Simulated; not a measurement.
# Angle-resolved view of monolayer T-CdCl2, strain -2 %, part 2 of 3

How far below the vacuum do the levels of monolayer T-CdCl2, strain -2 % lie, and where along the normal do they sit? Spin–orbit coupling is left out of the bands unless a step names it.

DFT, PBEsol, plane-wave PAW, scalar-relativistic; PAW set soft_1.

So far, gap on the k-mesh (eV): step 2 (relaxing the atoms) 4.04.

### 3. Layer-resolved bands, DOS and potential (continued)

Peaks of A(k,E) at the labelled points: for each region the eleven nearest the zero at most, each over 6 % of that point's highest, and the highest may be left out; weight and spread sum the levels within three half widths or 0.3 eV, so near peaks share levels. Peaks of the spectral function:

```
point  weight on  E (eV)  A (1/eV)  weight near the peak  rms spread of levels (eV)
    K      total    -3.4     1.719                     1                          0
    K      total   -2.18     3.841                     3                      0.129
    K      total   -0.38     3.251                     2                          0
    K      total    5.46     1.598                     1                          0
    K        top    -3.4      0.47                  0.27                          0
    K        top   -2.18      1.18                 0.969                      0.134
    K        top   -0.38     1.024                 0.629                          0
    K        top    5.46     0.387                 0.242                          0
    K     middle    -3.4     0.376                 0.223                          0
    K     middle    -2.2     0.719                 0.467                      0.076
    K     middle   -0.38     0.519                 0.319                          0
    K     middle    5.46     0.526                  0.33                          0
    Γ      total   -2.82     1.652                     1                          0
    Γ      total   -0.66     4.369                     3                      0.089
    Γ      total       0     3.578                     2                          0
    Γ      total    4.04     1.633                     1                          0
    Γ        top   -2.82     0.418                  0.25                          0
    Γ        top   -0.64     1.583                 1.065                      0.085
    Γ        top       0     1.298                 0.727                          0
    Γ        top    4.04     0.384                 0.233                          0
    Γ     middle   -2.82     0.446                 0.277                          0
    Γ     middle   -0.76     0.319                 0.219                      0.094
    Γ     middle       0     0.426                  0.25                          0
    Γ     middle    4.04     0.385                 0.239                          0
    M      total   -3.38      1.85                     2                      0.272
    M      total   -2.86     1.882                     2                      0.272
    M      total   -1.48     3.179                     2                      0.042
    M      total   -0.16     2.925                     2                       0.07
    M      total    4.84     1.617                     1                          0
    M        top   -3.38     0.487                 0.582                      0.271
    M        top   -2.86     0.594                 0.582                      0.271
    M        top   -1.48     1.049                 0.662                      0.042
    M        top   -0.14     0.957                 0.654                       0.07
    M        top    4.84     0.386                 0.238                          0
    M     middle    -3.4     0.489                 0.417                      0.258
    M     middle   -2.86     0.302                 0.417                      0.258
    M     middle   -1.46     0.407                 0.249                      0.041
    M     middle    -0.2     0.446                 0.299                      0.068
    M     middle    4.84     0.507                 0.315                          0
```

The DOS has structure finer than the step of the table below, so its rows give means over 1 eV, whole bins alone (the curve runs from -15.5 to 9.46 eV). Peaks (eV: height): total -13.1: 12.3, -6.0: 19.5, -1.4: 5.50, -0.2: 8.92; Cl 3p -6.3: 1.04, -3.3: 3.12, -1.4: 5.27, -0.2: 8.28; Cd 4d -6.0: 18.6; Cd 5s -13.5: 0.270, -3.3: 1.30, 5.2: 1.96; Cl 3s -13.1: 11.9.

* holds the states left over by the projection beside any projected weight of its own. The DOS by E, zero at the valence-band maximum; means over each step; values in states/eV/cell:

```
E (eV)   total    Cl 3p    Cd 4d    Cd 5s    Cl 3s   Cd 5p*
   -15       0        0        0        0        0        0
   -14   0.461  0.00346   8.1e-4   0.0708    0.385   1.2e-4
   -13    3.54   0.0155   0.0805   0.0790     3.36  0.00119
   -12       0        0        0        0        0        0
   -11       0        0        0        0        0        0
   -10       0        0        0        0        0        0
    -9       0        0        0        0        0        0
    -8       0        0        0        0        0        0
    -7   0.532   0.0405    0.488   5.3e-4  0.00170  0.00101
    -6    9.47    0.416     8.95   0.0171   0.0768   0.0116
    -5  8.2e-5        0   7.8e-5        0        0        0
    -4   0.137   0.0895  0.00696   0.0383  0.00196   7.2e-4
    -3    2.43     1.75   0.0938    0.467   0.0803   0.0320
    -2    2.59     2.43   0.0648  0.00362  0.00622   0.0825
    -1    3.29     3.15   0.0686  0.00374  0.00487   0.0591
     0    3.56     3.30    0.240   6.0e-4  0.00140   0.0149
     1       0        0        0        0        0        0
     2       0        0        0        0        0        0
     3       0        0        0        0        0        0
     4   0.121   0.0312   1.0e-4   0.0736   0.0136  0.00248
     5    1.83    0.537   9.0e-4     1.10   0.0592    0.132
     6   0.138   0.0165   2.4e-5   0.0327   5.6e-4   0.0880
     7    1.19   0.0219   1.5e-4   0.0161  0.00284     1.15
     8    2.28   0.0348   3.2e-4   0.0107  0.00169     2.23
```

Sums over each group's atoms; a table of it gives point samples, which can step over narrow peaks. DOS of the group against E, zero at the valence-band maximum; values in states/eV:

```
E (eV)  layer 2: Cd 4d  layer 1: Cl 3p  layer 3: Cl 3p  layer 2: Cd 5s  layer 1: Cl 3s  layer 3: Cl 3s
   -15               0               0               0               0               0               0
   -14          3.9e-5          2.1e-4          2.1e-4          0.0119          0.0253          0.0253
   -13           0.148         0.00919         0.00919          0.0297            2.66            2.66
   -12               0               0               0               0               0               0
   -11               0               0               0               0               0               0
   -10               0               0               0               0               0               0
    -9               0               0               0               0               0               0
    -8               0               0               0               0               0               0
    -7          1.3e-4          5.6e-6          5.6e-6               0               0               0
    -6            13.7           0.212           0.212          0.0228          0.0704          0.0704
    -5               0               0               0               0               0               0
    -4               0               0               0               0               0               0
    -3          0.0751           0.707           0.707           0.401          0.0594          0.0594
    -2          0.0677            1.02            1.02         0.00402         0.00306         0.00306
    -1          0.0410            1.28            1.28         0.00390         0.00195         0.00195
     0           0.237            1.56            1.56          3.3e-4          4.3e-4          4.3e-4
     1               0               0               0               0               0               0
     2               0               0               0               0               0               0
     3               0               0               0               0               0               0
     4          9.2e-5          0.0123          0.0123          0.0603         0.00583         0.00583
     5         0.00147           0.367           0.367            1.51          0.0422          0.0422
     6               0          1.1e-5          1.1e-5               0          3.9e-5          3.9e-5
     7          2.2e-4          0.0178          0.0178          0.0264         0.00226         0.00226
     8          2.3e-4          0.0139          0.0139         0.00536          5.2e-4          5.2e-4
     9          6.4e-4          0.0181          0.0181         0.00324          3.4e-4          3.4e-4
```

This run's widths, added to any smearing of the DOS itself: Gaussian 0.45 eV, Lorentzian 0.05 eV. Table of intensity by binding energy, zero at the valence-band maximum; values in % of the maximum within 13 eV:

```
binding energy (eV)  21.2 eV   60 eV  150 eV  1486.7 eV  5950 eV
                 -1    0.533  0.0466   0.537     0.0611   0.0574
                  0     57.4    4.14    57.4       5.58     4.71
                  1     50.1    2.41    50.2       3.73     3.09
                  2     39.3    2.11    39.4       3.17     2.78
                  3     28.6    2.04    31.5       3.68     7.82
                  4     1.19   0.222    1.28      0.285    0.458
                  5    0.413   0.592   0.414      0.600    0.617
                  6     37.6    89.7    35.4       89.7     89.8
                  7     1.21    2.37    1.15       2.38     2.37
                  8    0.126   0.199   0.142      0.204    0.218
                  9   0.0630  0.0822  0.0922     0.0895    0.110
                 10   0.0404  0.0475  0.0929     0.0592   0.0940
                 11   0.0289  0.0361   0.143     0.0602    0.134
                 12        -  0.0509   0.443      0.138    0.409
                 13        -    5.77    74.9       21.2     68.9
                 14        -   0.323    4.62       1.30     4.45
                 15        -  0.0222   0.200     0.0614    0.184
```

Maxima picked by a test of local sharpness, so broad peaks and shoulders can be missing; peaks within 0.45 eV of a curve's cut are left out. Valence peaks, by row:

```
photon energy (eV)  binding energy (eV)  height (% of the maximum within 13 eV)  main shell  its share (%)
              21.2                6.164                                   44.01       Cd 4d          76.37
              21.2                3.264                                   33.02       Cl 3p          98.77
              21.2                1.464                                   68.57       Cl 3p          99.57
              21.2               0.3138                                     100       Cl 3p           98.9
                60                13.16                                   7.656       Cl 3s           84.9
                60                6.114                                     100       Cd 4d          99.49
                60               0.2638                                   7.047       Cl 3p          54.56
               150                13.16                                   100.3       Cl 3s          98.92
               150                6.164                                   41.36       Cd 4d          70.13
               150                3.264                                   36.56       Cl 3p          89.29
               150                1.464                                   68.71       Cl 3p          99.47
               150               0.3138                                     100       Cl 3p          99.01
              1487                13.16                                   28.34       Cl 3s           95.4
              1487                6.114                                     100       Cd 4d           98.8
              1487                3.264                                   4.638       Cl 3p          45.39
              1487                1.464                                   5.057       Cl 3p          87.16
              1487               0.2638                                   9.565       Cl 3p           66.5
              5950                13.16                                   92.43       Cl 3s          97.64
              5950                6.114                                     100       Cd 4d          97.48
              5950                3.264                                   10.82       Cd 5s          60.94
              5950                1.464                                   4.259       Cl 3p          78.39
              5950               0.2638                                    8.06       Cl 3p          59.79
```

From the valence-band maximum. Table of planar mean, electrostatic potential by z:

```
z (Å)  planar mean, electrostatic potential (eV)
  0.0                                       7.87
  0.5                                       7.87
  1.0                                       7.87
  1.5                                       7.87
  2.0                                       7.87
  2.5                                       7.87
  3.0                                       7.87
  3.5                                       7.87
  4.0                                       7.87
  4.5                                       7.87
  5.0                                       7.86
  5.5                                       7.83
  6.0                                       7.64
  6.5                                       6.62
  7.0                                       1.53
  7.5                                      -2.35
  8.0                                      -2.06
  8.5                                      -2.30
  9.0                                      -3.72
  9.5                                      -1.96
 10.0                                      -2.21
 10.5                                      -2.01
 11.0                                       2.72
 11.5                                       6.96
 12.0                                       7.70
 12.5                                       7.84
 13.0                                       7.86
 13.5                                       7.87
 14.0                                       7.87
 14.5                                       7.87
 15.0                                       7.87
 15.5                                       7.87
 16.0                                       7.87
 16.5                                       7.87
 17.0                                       7.87
 17.5                                       7.87
```

Cost of the run (SCF, states at listed k-points and DOS, PBEsol, CdCl2, 3 atoms, k-mesh 12×12×1, cutoff 420 eV): 15 s of wall time on 4 threads of Intel Xeon at 2.50GHz (Skylake/Cascade Lake), shared host.

(Part 2 of 3 ends here.)

[Logs are printed without paths, hosts, clocks, repeated set-up lines and the standing remarks that a program may print on its own settings, such as how far it seeks lower states.]

[Hosts, paths, dates, database ids (printed as entryN), source tags and the programs' standing remarks are cut or masked in the printed files.]

[Maps of the electrostatic potential energy from the program leave out the sawtooth potential of an applied field or a dipole correction, so their vacuum need not be flat; work functions include it.]
